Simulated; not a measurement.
```
Lattice dynamics of GaN (Fm-3m)
1.0
     0.00000    2.09056    2.09056
     2.09056    0.00000    2.09056
     2.09056    2.09056    0.00000
Ga N
1 1
Direct
  0.00000 0.00000 0.00000
  0.50000 0.50000 0.50000
# method: DFT LDA, scalar-relativistic, plane waves, PAW; PAW set soft_1
# program: unnamed code
# settings of one run: cutoff 420 eV, 12×12×12 k-mesh, 4×4×4 q-mesh, fixed occupations, PAW set soft 1
# cost: 6 runs, 2.3 min in all on 4 threads of Arm Neoverse V1, shared host (the runs of this entry)
# notes: The PAW files were made for PBE and serve the other functionals too. With the macroscopic field of the longitudinal modes the top of the zone-centre spectrum lies at 658 cm⁻¹, against 257 cm⁻¹ without it. These are harmonic frequencies at zero temperature: anharmonic shifts, linewidths and thermal expansion are left out.
# space group after relaxation (within 0.01 Å): Fm-3m
# volume per atom: 9.14 Å³
# gap on the k-mesh: 0.601 eV
# highest optical mode at the zone centre (no LO-TO term): 257 cm⁻¹
# top of the zone-centre spectrum with the field: 658 cm⁻¹
# lowest optical zone-centre mode: 257 cm⁻¹
# mean high-frequency dielectric constant: 7.92
# mean static dielectric constant: 51.8
# largest Born charge (third of the trace): 3.54 e
# lowest mode on the q mesh (acoustic modes at Γ apart): 118 cm⁻¹
# highest frequency on the path or at a solved wavevector: 660 cm⁻¹
# zero-point energy per atom: 61.1 meV
# heat capacity at 300 K: 19.9 J/(mol atoms K)
# vibrational entropy at 300 K: 19.7 J/(mol atoms K)
# Debye temperature (second moment): 684 K
# imaginary modes on the 4×4×4 q mesh: none
```

[Logs are printed without paths, hosts, clocks, repeated set-up lines and the standing remarks that a program may print on its own settings, such as how far it seeks lower states.]

[Hosts, paths, dates, database ids (printed as entryN), source tags and the programs' standing remarks are cut or masked in the printed files.]
